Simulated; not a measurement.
# Si3N4 (P6_3/m): Lu_Si, q = +1, part 2 of 2

One charge state (+1) of a substitutional impurity in Si3N4 (P6_3/m), run in a cell of 126 host atoms with 1 Si taken out and 1 Lu put in.

Plane-wave PAW DFT, PBEsol; relaxation and single points of a defect supercell at fixed charge in a uniform background.

So far: The structure; Geometry, PBEsol.

## (3) Single point on the relaxed structure

Level of this step: plane-wave PAW DFT, PBEsol; single point of a charged defect supercell on the structure relaxed with PBEsol; PAW set soft_1.

Defect states can disperse in a cell of this size, so the energy is taken again at a 2×2×2 shifted mesh, on the relaxed structure. This run also reports how far each state near the gap is spread, and the spin density at the nuclei.

The sampling is now a 2×2×2 shifted mesh.

qp1_M2.point/input.yaml

```yaml
crystal:
  checkpoint: "../qp1_M2.relax.run"
  host: checkpoint
total_charge: 1
basis:
  ecutwfc: 420
  xc_grid: 2
hamiltonian:
  xc: pbesol
  pseudopotentials: { kind: paw, paw: { folder: soft_1 }, xc_functional: pbe }
kpoints:
  mp_grid: { grid: [2, 2, 2], shift: [0.5, 0.5, 0.5] }
magnetization:
  spin_polarized: true
  initial_magnetization: 2
  spin_locking: { lock_magnetization: hard }
scf:
  occupations: { method: fermi_dirac, width: 0.01 }
  max_iter: 60
output:
  forces: true
  eigenvalues: true
  charged_corrections:
    epsilon: [4.29, 4.29, 4.37]
    static_epsilon: [8.29, 8.29, 8.25]
    defect_position: [0.352834, 0.473222, 0.583333]
  eigenstates: { localisation: true }
  populations: true
  efg: {}
checkpoint:
  read: "../qp1_M2.relax.run"
  write: "../qp1_M2.point.run"
  compress: false
  write_wavefunctions: false
  write_every: 100000
```

Command:

```bash
> dft run input.yaml --threads 4 --pin off --max-ram 15073MiB --backend cpu --events-out ev --progress --plain --runs-dir out
```

Numbers of over 12 decimals in the logs are rounded to 6 here.

The program printed:

```text
[...]
crystal.checkpoint: the structure is that of <dir>, a `relax` run, at its step 8: its result, under pbesol at a charge of 1 e; 126 atoms read, 0 with a starting moment; crystal.structure_sha256 for this input is
Lu: projections on atomic orbitals take those of the free atom [Kr 4d10] 4f14 5s2 5p6 5d1 6s2, of charge +0.00 (hamiltonian.pseudopotentials.projection_atoms); the dataset's partial waves leave at most 4.6e-5 of an orbital's norm unspanned inside its sphere
Lu: output.efg is read without spin–orbit coupling, which moves field gradients at and beside such atoms by some per cent and up to a factor of two; PAW files take it under magnetization.noncollinear and magnetization.spin_orbit
[...]
Crystal: 126 atoms, lattice volume = 1318.628 Å³
Basis set: ecut = 420 eV, 25805 PW (Γ), exchange–correlation on 180×180×120 points (8 copies of the dense FFT grid, shifted against one another)
Bands: 425, of which v1, the nominal top of the filled ones, is band 298 counted from 1 (297 counted from 0)
Symmetry: 1 space group operations
[...]
k-points: 4 of 8 (time reversal used)
[...]
Stability of the state it starts from, as read at its close in the collinear treatment: not read negative (Ritz values of 1 − χ₀K, real part plus size of imaginary part, from 0.96 to 1.1, by its mixing steps under no symmetry); [...]
Starting moments: Σ|m| = 2 μB on 126 of 126 sites; this step starts from the density that it was given
[...]
iter 1 solved again at ethr=1.53e-5 eV; its pass at ethr=3.10e-3 eV (dr2=9.13e-2 eV) is discarded
[...]
SCF iter  11: F=-74960.014466 eV  HF=-74960.014466 eV  |F-HF|=2.76e-10  |Δ(HF+E_count)|=   8.37e-9  Δρ=4.72e-7 (↑2.95e-7 ↓4.72e-7)  dr2=9.04e-9  dr2_m=5.77e-10  M=2.000 μB ∫|m|=2.160 μB  ethr=3.57e-12  ⟨swp⟩=3.0  Hψ=7221  notcnv=0
SCF 1 converged in 11 iterations: F = -74960.014466 eV  dr2 = 9.04e-9
[...]
SCF converged after 11 iterations
[...]
Magnetization: 2.0000 μB (299.0000 up, 297.0000 down)
Absolute magnetization: 2.1638 μB (∫|ρ↑−ρ↓|, with the PAW one-centre terms)
[...]
Per-site moments (μB) at R_I (Å): [(-0.00018167, 0.710753), (-0.000133169, 0.687792), (-0.000166639, 0.709591), [... 123 left out ...]
Free energy (F): -74960.014466 eV
[...]
Internal energy: -74960.014045 eV  (E = F + TS)
E sigma→0 (E₀):  -74960.014256 eV
Entropy (-TS):   -0.000421 eV (-0.003 meV/atom)
Fermi energy:    8.139232 (↑ 10.459680, ↓ 8.080929) eV
[...]
--- Forces (eV/Å), atoms counted from 1 ---
  atom   1  Si     0.06047661    -0.04829347     0.00713648
  atom   2  Si    -0.00527347     0.02760184     0.02935508
  [... 41 atoms left out ...]
  atom  44  Lu     0.01750389    -0.05378666     0.04177458
  [... 4 atoms left out ...]
  atom  49  Si     0.02870213    -0.01807461    -0.00007560
  [... 12 atoms left out ...]
  atom  62  N     -0.02399409     0.03468397    -0.02785872
  [... 4 atoms left out ...]
  atom  67  N     -0.01937497    -0.01210666     0.00692302
  [... 3 atoms left out ...]
  atom  71  N     -0.00573486     0.02321516    -0.03740006
  [... 11 atoms left out ...]
  atom  83  N      0.01514827     0.02632338    -0.00008302
  [... 2 atoms left out ...]
  atom  86  Si     0.05435738    -0.05770102    -0.01313061
  [... 4 atoms left out ...]
  atom  91  Si     0.00520366     0.01947643     0.00352377
  [... 21 atoms left out ...]
  atom 113  N     -0.01218376     0.03421941     0.01931753
  [... 13 atoms left out ...]
  max |Σ_I F_I| component: 3.97e-5 eV/Å
--- PAW observables at the nuclei: V_zz in 10²¹ V/m², potentials from the cell's mean, atoms counted from 1 ---
  [... 2 lines on atoms farther from the defect left out ...]
  atom   2  Si V_zz =    +1.949051   η = 0.4854   by run symmetry: allowed
            electrostatic potential = -1360.398664 V   contact ρ = 12820.385822 e/Å³   contact ρ_s (e/Å³): all electrons -0.046877, valence -0.046290
  [... 82 lines on atoms farther from the defect left out ...]
  atom  44  Lu V_zz =    +8.474058   η = 0.3339   by run symmetry: allowed
[...]
atom  49  Si V_zz =    -1.907878   η = 0.8471   by run symmetry: allowed
[...]
atom  62  N  V_zz =    -4.321442   η = 0.0210   by run symmetry: allowed
[...]
atom  67  N  V_zz =    +3.030752   η = 0.3069   by run symmetry: allowed
[...]
atom  71  N  V_zz =    -3.311281   η = 0.8797   by run symmetry: allowed
[...]
atom  83  N  V_zz =    -3.757889   η = 0.0218   by run symmetry: allowed
[...]
atom  86  Si V_zz =    +1.994314   η = 0.5078   by run symmetry: allowed
[...]
atom  91  Si V_zz =    -1.928795   η = 0.8580   by run symmetry: allowed
[...]
atom 113  N  V_zz =    -3.233498   η = 0.9260   by run symmetry: allowed
[...]
F Makov-Payne    = n/a  (the rows are of the electrons' constant alone; dft place-levels tells what screens the charge)
[...]
--- Band table (eV; the first three rows and the last of 8) ---
[...]
[... further k-points left out ...]
--- Löwdin populations: 126 sites ---
  site symbol       q [e]    m [muB]
     0     Si      2.6362    -0.0019
     1     Si      2.6457    -0.0035
  [... 41 atoms left out ...]
    43     Lu     24.2451     0.0068
  [... 4 atoms left out ...]
    48     Si      2.6389    -0.0035
  [... 12 atoms left out ...]
    61      N      5.7820     0.2928
  [... 4 atoms left out ...]
    66      N      5.8371     0.0683
  [... 3 atoms left out ...]
    70      N      5.8282     0.0946
  [... 11 atoms left out ...]
    82      N      5.8626     0.0273
  [... 2 atoms left out ...]
    85     Si      2.6454    -0.0036
  [... 4 atoms left out ...]
    90     Si      2.6387    -0.0035
  [... 21 atoms left out ...]
   112      N      5.8296     0.0897
  [... 13 atoms left out ...]
  spilling = 0.013446 (of n_electrons = 596.000000)
```

Elapsed: 6.2 min, on 4 threads of Intel Xeon Platinum 8259CL at 2.50GHz (Skylake/Cascade Lake), shared host; peak memory 10 GiB.

Under PBEsol at a 2×2×2 shifted mesh the largest force component on this structure is 0.11 eV/Å, so it isn't at rest in these settings.

From eigenstates.tsv, first k-point; energies on the run's zero. The participation number counts the atoms that a state is spread over, of 126; bands count from 0.

```
spin  band  energy (eV)  occupation  participation  largest share on  share
down   291        7.742        1.00           23.2               N61   0.08
down   292        7.799        1.00           26.3               N66   0.11
down   293        7.843        1.00           53.0              N106   0.07
down   294        7.936        1.00           43.8               N23   0.06
down   295        7.970        1.00           45.1               N64   0.07
down   296        8.021        1.00           40.7              N106   0.06
down   297        8.134        0.01           15.8               N62   0.23
down   298        8.168        0.00           33.9               N62   0.09
down   299       12.791        0.00           80.9              Lu44   0.04
down   300       12.821        0.00           64.5              Lu44   0.07
down   301       12.884        0.00           75.6              Lu44   0.06
  up   293        7.777        1.00           61.3               N62   0.04
  up   294        7.817        1.00           40.6               N62   0.07
  up   295        7.882        1.00           34.3               N23   0.09
  up   296        7.924        1.00           30.9               N22   0.09
  up   297        7.997        1.00           59.0               N63   0.04
  up   298        8.068        1.00           47.5               N19   0.05
  up   299       12.781        0.00           77.7              Lu44   0.04
  up   300       12.813        0.00           65.6              Lu44   0.07
  up   301       12.876        0.00           74.6              Lu44   0.06
  up   302       12.989        0.00           89.0              Lu44   0.05
  up   303       13.100        0.00           87.8              Lu44   0.03
```

Under PBEsol at the first k-point of a 2×2×2 shifted mesh, the highest filled state is spin up, spread over 48 of 126 atoms, and the lowest empty one, 0.07 eV above it, is spin down, spread over 16 of 126 atoms.

Valence electrons by atom (Löwdin), nearest atoms first, with the excess over far atoms of the same element, which can also hold differences between inequivalent host sites (the log counts sites from 0):

```
atom  distance from the centre (Å)  electrons  excess
Lu44                          0.16     24.245       -
 N67                          1.92      5.837  -0.059
N113                          2.06      5.830  -0.066
 N71                          2.07      5.828  -0.067
 N62                          2.15      5.782  -0.114
Si86                          2.94      2.645   0.009
 Si2                          2.95      2.646   0.010
 N83                          2.99      5.863  -0.033
```

The largest moments in the atoms' spheres: N62 0.18, N104 0.06, N71 0.06, N113 0.05, N20 0.05, N67 0.04 μB.

Isotropic hyperfine couplings from the contact spin densities (Fermi contact term with core polarisation, no dipolar part), the largest:

```
atom  isotope  distance from the centre (Å)  contact spin density (e/Å³)  A (MHz)
Si56     29Si                          3.14                       -0.106      7.0
Si52     29Si                          3.18                      -0.0900      5.9
Si86     29Si                          2.94                      -0.0485      3.2
 Si2     29Si                          2.95                      -0.0469      3.1
Si49     29Si                          3.11                      -0.0411      2.7
Si91     29Si                          3.11                      -0.0405      2.7
Si98     29Si                          4.19                      -0.0400      2.6
 N62      14N                          2.15                        0.107      2.6
Si14     29Si                          4.18                      -0.0387      2.5
Si47     29Si                          3.20                      -0.0353      2.3
```

From the caveats of place-levels on the PBEsol run of this state at a 2×2×2 shifted mesh, each cut to its opening words:

- charge +1 (2 μB): it parts from the run at its places by a charge that spreads by about 3.1 Å along one vector (1.5 Å or more is wide), by its potential at epsilon [4.29, 4.29, [...]
- charge +1 (2 μB): its alignment with the host at atomic sites is doubtful: the mean over the far sites moves by +0.0593 eV from their farther parts to their nearer, more than [...]
- charge +1 (2 μB): its moments are held at its close (magnetization.spin_locking), by a field of 0.010 eV a Bohr magneton, and its energy and levels are of the state that this [...]

## (4) Outcome

```
charge                                                                 : +1
total moment                                                           : 2.00 μB, locked in the input
energy gained in the first finished relaxation of this state as set up : 11.12 eV, from the randomly displaced start
largest displacement from the ideal sites                              : 0.41 Å
neighbours of Lu44                                                     : N 2.04, N 2.04, N 2.07, N 2.08, N 2.83, Si 2.95, Si 2.96, Si 3.01 Å
move of Lu44 off its site                                              : 0.15 Å
highest filled state at the first k-point                              : spin up, spread over 48 of 126 atoms
lowest empty state at the first k-point                                : 0.07 eV above it, spin down, spread over 16 of 126 atoms
largest moment in an atom's sphere                                     : 0.18 μB on N62
```

In words: At charge +1 the cell relaxes by 11.12 eV from its start (a figure that depends in part on that start) in its first finished relaxation; after the last one (PBEsol) atoms stand up to 0.41 Å from the ideal sites; at the first k-point the highest filled state is spread over 48 of 126 atoms and the lowest empty one lies 0.07 eV above it. place-levels (PBEsol) holds charge +1 at 0 μB (lowest) and 2 μB (0.02 eV over the lowest), and puts (+1/0) at -0.01 eV (with band filling) above the valence top, with a gap of 4.19 eV. The energy fell by 11.124 eV from the randomly displaced start; against the sites as typed, N62 ends farthest off, by 0.41 Å, once the mean shift is taken out. Under PBEsol the spin or a carrier reads as spread out; as far as it is, those hyperfine couplings shrink as the cell grows and aren't those of a centre alone. What this leaves open: the images are only 8.7 Å apart; PBEsol makes the gap too small and tends to spread out bound carriers; spin–orbit coupling, which can matter with heavy atoms, is left out; force components of up to 0.11 eV/Å remain in a run at the final settings.

[Logs are printed without paths, hosts, clocks, repeated set-up lines and the standing remarks that a program may print on its own settings, such as how far it seeks lower states.]

[Hosts, paths, dates, database ids (printed as entryN), source tags and the programs' standing remarks are cut or masked in the printed files.]

[A defect's name tells the site on which it was built; relaxed atoms can leave that site.]

[For some hosts the program warned that the k-mesh of the response run may be too coarse for force constants and the static dielectric constant; such warnings are not shown here.]
